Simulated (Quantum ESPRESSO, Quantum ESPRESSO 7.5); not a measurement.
# Sr(110): thickness series by an ASE script

Wanted: a thickness series of Sr(110), driven from Python.

Program: Quantum ESPRESSO 7.5. Level of theory: plane-wave DFT, PBE, GBRV ultrasoft pseudopotentials. Results are calculated unless marked as measured.

Experimental background.

For Sr (polycrystalline sample, no single face), “Anisotropic work function of elemental crystals” (2019, arxiv:1902.07811) quotes earlier work: work function, loosely compared (polycrystalline sample, no single face) 2.59 eV.

## (1) Starting point

The cell holds 8 atoms: 8 Sr. Its edges and angles: a = 6.080 Å, b = 4.299 Å, c = 30.047 Å, α = 90.0°, β = 90.0°, γ = 90.0°. It derives from Sr. Vacuum lies along c.

Coordinates:

```
CELL_PARAMETERS angstrom
6.08000 0.00000 0.00000
0.00000 4.29921 0.00000
0.00000 0.00000 30.04723
ATOMIC_POSITIONS crystal
Sr 0.50000 0.50000 0.24961
Sr 0.00000 0.00000 0.32115
Sr 0.50000 0.50000 0.39269
Sr 0.00000 0.00000 0.46423
Sr 0.50000 0.50000 0.53577
Sr 0.00000 0.00000 0.60731
Sr 0.50000 0.50000 0.67885
Sr 0.00000 0.00000 0.75039
```

## (2) Running the series

ASE writes the inputs, starts pw.x and reads the results. Under ESM bc1 the zero of energy of a symmetric slab is the vacuum, so the work function is minus the Fermi level.

File run.py:

```python
import json
import numpy as np
from ase.build import fcc110
from ase.calculators.espresso import Espresso, EspressoProfile

profile = EspressoProfile(command='mpirun -n 4 pw.x -nk 4', pseudo_dir='../pseudo')
pseudopotentials = {'Sr': 'sr_pbe_v1.uspp.F.UPF'}
system = {'ecutwfc': 40, 'ecutrho': 200, 'occupations': 'smearing', 'smearing': 'mv', 'degauss': 0.02}


def calculator(name, kpts, **extra):
    data = dict(control=dict(tprnfor=True, verbosity='high', disk_io='none'),
                system=system | extra,
                electrons=dict(conv_thr=1e-07, mixing_beta=0.4, mixing_mode='local-TF',
                               electron_maxstep=100))
    return Espresso(profile=profile, directory=name, pseudopotentials=pseudopotentials, kpts=kpts, input_data=data)


def centre(atoms):
    z = atoms.positions[:, 2]
    atoms.positions[:, 2] -= (z.max() + z.min()) / 2  # ESM wants the slab about z = 0
    return atoms


rows = []
for n in [3, 4, 5, 6, 7, 8]:
    slab = centre(fcc110('Sr', size=(1, 1, n), a=6.08, vacuum=7.5, periodic=True))
    slab.set_initial_magnetic_moments([0.0] * n)
    slab.calc = calculator(f'n{n}', (4, 8, 1), assume_isolated='esm', esm_bc='bc1')
    energy = slab.get_potential_energy()
    work = -slab.calc.get_fermi_level()
    force = slab.get_forces()[-1, 2]
    rows.append([n, energy, work, force])
    print(f'{n} layers: E = {energy:.5f} eV, work function {work:.3f} eV, force on the top atom {force:+.3f} eV/A')

n, energy = np.array(rows)[:, :2].T
slope, offset = np.polyfit(n[1:], energy[1:], 1)
area = np.linalg.norm(np.cross(*slab.cell[:2]))
gamma = offset / (2 * area) * 16.0218
print(f'bulk energy from the slope {slope:.5f} eV an atom; unrelaxed surface energy {gamma:.3f} J/m^2')
json.dump(dict(rows=rows, slope=slope, gamma=gamma), open('result.json', 'w'))
```

On the command line:

```sh
> OMP_NUM_THREADS=1 python run.py
```

The log of the run:

```text
3 layers: E = -2861.82388 eV, work function 2.558 eV, force on the top atom -0.139 eV/A
4 layers: E = -3816.20901 eV, work function 2.525 eV, force on the top atom -0.080 eV/A
5 layers: E = -4770.58936 eV, work function 2.585 eV, force on the top atom -0.059 eV/A
6 layers: E = -5724.96130 eV, work function 2.555 eV, force on the top atom -0.072 eV/A
7 layers: E = -6679.34676 eV, work function 2.562 eV, force on the top atom -0.078 eV/A
8 layers: E = -7633.72505 eV, work function 2.567 eV, force on the top atom -0.074 eV/A
bulk energy from the slope -954.37895 eV an atom; unrelaxed surface energy 0.401 J/m^2
```

Elapsed: 20 min, on 4 MPI ranks of Intel Xeon Platinum 8488C (Sapphire Rapids), shared host; peak memory 2 GiB; 78 min of CPU time.

The input that ASE wrote for the first run, and its log:

```
&CONTROL
   verbosity        = 'high'
   tprnfor          = .true.
   disk_io          = 'none'
   pseudo_dir       = '../pseudo'
/
&SYSTEM
   ecutwfc          = 40
   ecutrho          = 200
   occupations      = 'smearing'
   degauss          = 0.02
   smearing         = 'mv'
   assume_isolated  = 'esm'
   esm_bc           = 'bc1'
   ntyp             = 1
   nat              = 3
   ibrav            = 0
/
&ELECTRONS
   electron_maxstep = 100
   conv_thr         = 1e-07
   mixing_mode      = 'local-TF'
   mixing_beta      = 0.4
/
&IONS
/
&CELL
/
&FCP
/
&RISM
/
ATOMIC_SPECIES
Sr 87.62 sr_pbe_v1.uspp.F.UPF

K_POINTS automatic
4 8 1  0 0 0

CELL_PARAMETERS angstrom
6.08000000000000 0.00000000000000 0.00000000000000
0.00000000000000 4.29920922961421 0.00000000000000
0.00000000000000 0.00000000000000 19.29920922961421

ATOMIC_POSITIONS angstrom
Sr 0.0000000000 0.0000000000 -2.1496046148  
Sr 3.0400000000 2.1496046148 0.0000000000  
Sr 0.0000000000 0.0000000000 2.1496046148
```

```text
Program PWSCF v.7.5 starts
[citation notice left out]

     Parallel version (MPI & OpenMP), running on       4 processor cores
     Number of MPI processes:                 4
     Threads/MPI process:                     1

     MPI processes distributed on     1 nodes
[... 1 line left out ...]

Warning: card &CELL ignored
Warning: card &FCP ignored
Warning: card &RISM ignored

     Current dimensions of program PWSCF are:
     Max number of different atomic species (ntypx) = 10
     Max number of k-points (npk) =  40000
     Max angular momentum in pseudopotentials (lmaxx) =  4
     Message from routine setup:
     using ibrav=0 with symmetry is DISCOURAGED, use correct ibrav instead

     K-points division:     npool     =       4
     Subspace diagonalization in iterative solution of the eigenvalue problem:
     a serial algorithm will be used

     G-vector sticks info
     --------------------
     sticks:   dense  smooth     PW     G-vecs:    dense   smooth      PW
     Sum        1483    1195    349               162551   116389   18115

     Using Slab Decomposition

     bravais-lattice index     =            0
     lattice parameter (alat)  =      11.4895  a.u.
     unit-cell volume          =    3404.3035 (a.u.)^3
     number of atoms/cell      =            3
     number of atomic types    =            1
     number of electrons       =        30.00
     number of Kohn-Sham states=           19
     kinetic-energy cutoff     =      40.0000  Ry
     charge density cutoff     =     200.0000  Ry
     scf convergence threshold =      1.0E-07
     mixing beta               =       0.4000
     number of iterations used =            8  local-TF  mixing
     Exchange-correlation= SLA  PW   PBE  PBE
                           (   1   4   3   4   0   0   0)

     Effective Screening Medium Method
     =================================
     Boundary Conditions: Vacuum-Slab-Vacuum
     total charge in unit cell        =   0.0000
     grid points for fit at edges     =        4

[... 10 lines left out ...]
     PseudoPot. # 1 for Sr read from file:
     ../pseudo/sr_pbe_v1.uspp.F.UPF
     Pseudo is Ultrasoft + core correction, Zval = 10.0
     Generated by new atomic code, or converted to UPF format
     Using radial grid of  883 points,  6 beta functions with:
                l(1) =   0
                l(2) =   0
                l(3) =   1
                l(4) =   1
                l(5) =   2
                l(6) =   2
     Q(r) pseudized with  6 coefficients,  rinner =    1.400   1.400   1.400
                                                       1.400   1.400

     atomic species   valence    mass     pseudopotential
     Sr               10.00    87.62000     Sr( 1.00)

      8 Sym. Ops., with inversion, found

                                    s                        frac. trans.

      isym =  1     identity

 cryst.   s( 1) = (     1          0          0      )
[... 414 lines left out ...]

          k = 0.0000 0.0000 0.0000 ( 14559 PWs)   bands (ev):

   -39.8312 -39.8292 -39.2444 -21.8453 -21.8020 -21.7983 -21.7884 -21.7147
   -21.7102 -21.2653 -21.2058 -21.1421  -5.6504  -4.2801  -2.8693  -2.6544
    -1.7692  -1.6730  -1.6484

     occupation numbers
     1.0000   1.0000   1.0000   1.0000   1.0000   1.0000   1.0000   1.0000
     1.0000   1.0000   1.0000   1.0000   1.0000   1.0000   1.0615   0.6625
     0.0000   0.0000   0.0000

[... 112 lines left out ...]

     the Fermi energy is    -2.5576 ev

!    total energy              =    -210.34019414 Ry
     estimated scf accuracy    <       0.00000005 Ry
     smearing contrib. (-TS)   =      -0.00318156 Ry
     internal energy E=F+TS    =    -210.33701258 Ry

     The total energy is F=E-TS. E is the sum of the following terms:
     one-electron contribution =     395.37259907 Ry
     hartree contribution      =    -203.72334161 Ry
     xc contribution           =     -54.20079300 Ry
     ewald contribution        =    -347.78547704 Ry

     convergence has been achieved in  16 iterations

     negative rho (up, down):  1.912E-01 0.000E+00

     Forces acting on atoms (cartesian axes, Ry/au):

     atom    1 type  1   force =     0.00000000    0.00000000    0.00539466
     atom    2 type  1   force =     0.00000000    0.00000000    0.00000000
     atom    3 type  1   force =     0.00000000    0.00000000   -0.00539466
     The non-local contrib.  to forces
     atom    1 type  1   force =     0.00000000    0.00000000   -0.00138426
     atom    2 type  1   force =     0.00000000    0.00000000    0.00000000
     atom    3 type  1   force =     0.00000000    0.00000000    0.00138426
     The ionic contribution  to forces
     atom    1 type  1   force =    -0.00000000   -0.00000000  -24.46989214
     atom    2 type  1   force =     0.00000000    0.00000000    0.00000000
     atom    3 type  1   force =    -0.00000000   -0.00000000   24.46989214
     The local contribution  to forces
     atom    1 type  1   force =     0.00000000    0.00000000   24.47674123
     atom    2 type  1   force =     0.00000000    0.00000000   -0.00000663
     atom    3 type  1   force =     0.00000000    0.00000000  -24.47675449
     The core correction contribution to forces
     atom    1 type  1   force =     0.00000000    0.00000000   -0.00045666
     atom    2 type  1   force =    -0.00000000   -0.00000000    0.00000000
     atom    3 type  1   force =     0.00000000    0.00000000    0.00045666
     The Hubbard contrib.    to forces
     atom    1 type  1   force =     0.00000000    0.00000000    0.00000000
     atom    2 type  1   force =     0.00000000    0.00000000    0.00000000
     atom    3 type  1   force =     0.00000000    0.00000000    0.00000000
     The SCF correction term to forces
     atom    1 type  1   force =     0.00000000   -0.00000000    0.00037985
     atom    2 type  1   force =    -0.00000000   -0.00000000   -0.00000000
     atom    3 type  1   force =    -0.00000000    0.00000000   -0.00037985

     Total force =     0.007629     Total SCF correction =     0.000537
     Message from routine punch:
     Nothing written, as per user request (disk_io='none')

[... 1 line left out ...]

[... 1 line left out ...]

[... 1 line left out ...]

[... 3 lines left out ...]

[... 1 line left out ...]

[... 2 lines left out ...]

[... 1 line left out ...]

[... 1 line left out ...]

=------------------------------------------------------------------------------=
   JOB DONE.
=------------------------------------------------------------------------------=
```

Read from the output:

* surface energy: 0.4007 J/m²
* work function of the thickest slab: 2.567 eV

Table of work function by layers:

```
layers  work function (eV)
  3.00                2.56
  4.00                2.53
  5.00                2.59
  6.00                2.55
  7.00                2.56
  8.00                2.57
```

The force on the top atom along the normal by layers:

```
layers  force on the top atom along the normal (eV/Å)
  3.00                                         -0.139
  4.00                                        -0.0798
  5.00                                        -0.0586
  6.00                                        -0.0724
  7.00                                        -0.0783
  8.00                                        -0.0743
```

Table of energy less the bulk line's slope by layers:

```
layers  energy less the bulk line's slope (meV)
  3.00                                     1313
  4.00                                     1307
  5.00                                     1305
  6.00                                     1312
  7.00                                     1306
  8.00                                     1307
```

## (3) Running the series: PBE, SSSP efficiency

Level of this step: plane-wave DFT, PBE, SSSP efficiency pseudopotentials (Quantum ESPRESSO 7.5).

run.py, as its differences from the input of step 2:

```diff
@@ -6,4 +6,4 @@
 profile = EspressoProfile(command='mpirun -n 4 pw.x -nk 4', pseudo_dir='../pseudo')
-pseudopotentials = {'Sr': 'sr_pbe_v1.uspp.F.UPF'}
-system = {'ecutwfc': 40, 'ecutrho': 200, 'occupations': 'smearing', 'smearing': 'mv', 'degauss': 0.02}
+pseudopotentials = {'Sr': 'Sr_pbe_v1.uspp.F.UPF'}
+system = {'ecutwfc': 45, 'ecutrho': 360, 'occupations': 'smearing', 'smearing': 'mv', 'degauss': 0.02}
```

On the command line:

```sh
> OMP_NUM_THREADS=1 python run.py
```

The log of the run:

```text
3 layers: E = -2861.82585 eV, work function 2.558 eV, force on the top atom -0.141 eV/A
4 layers: E = -3816.21164 eV, work function 2.525 eV, force on the top atom -0.092 eV/A
5 layers: E = -4770.59271 eV, work function 2.584 eV, force on the top atom -0.072 eV/A
6 layers: E = -5724.96524 eV, work function 2.558 eV, force on the top atom -0.083 eV/A
7 layers: E = -6679.35138 eV, work function 2.562 eV, force on the top atom -0.071 eV/A
8 layers: E = -7633.73036 eV, work function 2.567 eV, force on the top atom -0.076 eV/A
bulk energy from the slope -954.37961 eV an atom; unrelaxed surface energy 0.401 J/m^2
```

Wall time 24 min (4 MPI ranks); peak memory 3.6 GiB.

Work function against layers:

```
layers  work function (eV)
  3.00                2.56
  4.00                2.52
  5.00                2.58
  6.00                2.56
  7.00                2.56
  8.00                2.57
```

The force on the top atom along the normal by layers:

```
layers  force on the top atom along the normal (eV/Å)
  3.00                                         -0.141
  4.00                                        -0.0917
  5.00                                        -0.0716
  6.00                                        -0.0835
  7.00                                        -0.0712
  8.00                                        -0.0759
```

The energy less the bulk line's slope by layers:

```
layers  energy less the bulk line's slope (meV)
  3.00                                     1313
  4.00                                     1307
  5.00                                     1305
  6.00                                     1312
  7.00                                     1306
  8.00                                     1307
```

## (4) The script, with ecutrho = 20

Another try, with an input changed as a hurried user might.

Level of this step: plane-wave DFT, PBE, GBRV ultrasoft pseudopotentials (Quantum ESPRESSO 7.5).

run.py, as its differences from the input of step 2:

```diff
@@ -7,3 +7,3 @@
 pseudopotentials = {'Sr': 'sr_pbe_v1.uspp.F.UPF'}
-system = {'ecutwfc': 40, 'ecutrho': 200, 'occupations': 'smearing', 'smearing': 'mv', 'degauss': 0.02}
+system = {'ecutwfc': 40, 'ecutrho': 20, 'occupations': 'smearing', 'smearing': 'mv', 'degauss': 0.02}
 
@@ -14,3 +14,3 @@
                 electrons=dict(conv_thr=1e-07, mixing_beta=0.4, mixing_mode='local-TF',
-                               electron_maxstep=100))
+                               electron_maxstep=60))
     return Espresso(profile=profile, directory=name, pseudopotentials=pseudopotentials, kpts=kpts, input_data=data)
@@ -25,3 +25,3 @@
 rows = []
-for n in [3, 4, 5, 6, 7, 8]:
+for n in [3, 4, 5]:
     slab = centre(fcc110('Sr', size=(1, 1, n), a=6.08, vacuum=7.5, periodic=True))
```

On the command line:

```sh
> OMP_NUM_THREADS=1 python run.py
```

The log of the run:

```text
subprocess.CalledProcessError: the calculator's command failed
```

Elapsed: 2 s, on 4 MPI ranks; peak memory 0.32 GiB.

The input that ASE wrote for the run that failed, and its log:

```
&CONTROL
   verbosity        = 'high'
   tprnfor          = .true.
   disk_io          = 'none'
   pseudo_dir       = '../pseudo'
/
&SYSTEM
   ecutwfc          = 40
   ecutrho          = 20
   occupations      = 'smearing'
   degauss          = 0.02
   smearing         = 'mv'
   assume_isolated  = 'esm'
   esm_bc           = 'bc1'
   ntyp             = 1
   nat              = 3
   ibrav            = 0
/
&ELECTRONS
   electron_maxstep = 60
   conv_thr         = 1e-07
   mixing_mode      = 'local-TF'
   mixing_beta      = 0.4
/
&IONS
/
&CELL
/
&FCP
/
&RISM
/
ATOMIC_SPECIES
Sr 87.62 sr_pbe_v1.uspp.F.UPF

K_POINTS automatic
4 8 1  0 0 0

CELL_PARAMETERS angstrom
6.08000000000000 0.00000000000000 0.00000000000000
0.00000000000000 4.29920922961421 0.00000000000000
0.00000000000000 0.00000000000000 19.29920922961421

ATOMIC_POSITIONS angstrom
Sr 0.0000000000 0.0000000000 -2.1496046148  
Sr 3.0400000000 2.1496046148 0.0000000000  
Sr 0.0000000000 0.0000000000 2.1496046148
```

```text
Program PWSCF v.7.5 starts
[citation notice left out]

     Parallel version (MPI & OpenMP), running on       4 processor cores
     Number of MPI processes:                 4
     Threads/MPI process:                     1

     MPI processes distributed on     1 nodes
[... 1 line left out ...]

Warning: card &CELL ignored
Warning: card &FCP ignored
Warning: card &RISM ignored

     Current dimensions of program PWSCF are:
     Max number of different atomic species (ntypx) = 10
     Max number of k-points (npk) =  40000
     Max angular momentum in pseudopotentials (lmaxx) =  4

 %%%%%%%%%%%%%%%%%%%%%%%%%%%%%%%%%%%%%%%%%%%%%%%%%%%%%%%%%%%%%%%%%%%%%%%%%%%%%%
     Error in routine set_cutoff (1):
     ecutrho <= ecutwfc?!?
 %%%%%%%%%%%%%%%%%%%%%%%%%%%%%%%%%%%%%%%%%%%%%%%%%%%%%%%%%%%%%%%%%%%%%%%%%%%%%%

     stopping ...
```

The input was rejected at the start.

The fault put into the input: a density cutoff under four times the waves' (ecutrho = 20).

ecutrho can't lie under ecutwfc; four times for norm-conserving files and more for ultrasoft ones is the rule.

## (5) The arithmetic

γ = (E_N − N e_bulk)/(2A). The excess of the thickest slab is 1.307 eV and A = 26.139 Å²: 1.307/(2 × 26.139) × 16.02 = 0.40 J/m² (1 eV/Å² = 16.02 J/m²); the fit's intercept gives 0.40.

## (6) Summary of results

* work function of the thickest slab, PBE, GBRV ultrasoft: 2.57 eV
* unrelaxed surface energy, PBE, GBRV ultrasoft: 0.40 J/m²
* work function of the thickest slab, PBE, SSSP efficiency: 2.57 eV
* unrelaxed surface energy, PBE, SSSP efficiency: 0.40 J/m²

In words: The thickest slab gives a work function of 2.57 eV and the series an unrelaxed surface energy of 0.40 J/m² (PBE, GBRV ultrasoft). The work function swings by 0.06 eV over 3 to 8 layers and by 0.01 eV over the last step; confined states crossing the Fermi level and the finite mesh both contribute. From 3 layers on it stays within 0.1 eV. The force on the top atom of the thickest slab points inwards (0.07 eV/Å). The slabs are cut from the bulk at the tabulated lattice constant and not relaxed; the surface energy comes from a straight line through the energies of all but the thinnest slab.

Calculation against experiment:

| quantity | measured | PBE, GBRV | PBE, SSSP efficiency |
| --- | --- | --- | --- |
| work function, loosely compared (polycrystalline sample, no single face) (eV) | 2.59 | 2.57 (-0.02 eV) | 2.57 (-0.02 eV) |

Measured values from arxiv:1902.07811 (2019).

Verdict: A polycrystal averages over faces, so this is a loose comparison.

[Logs are printed without paths, hosts, clocks, repeated set-up lines and the standing remarks that a program may print on its own settings, such as how far it seeks lower states.]

[Hosts, paths, dates, database ids (printed as entryN), source tags and the programs' standing remarks are cut or masked in the printed files.]

[Maps of the electrostatic potential energy from the unnamed code leave out the sawtooth potential of an applied field or a dipole correction, so their vacuum need not be flat; planar profiles and work functions include it.]
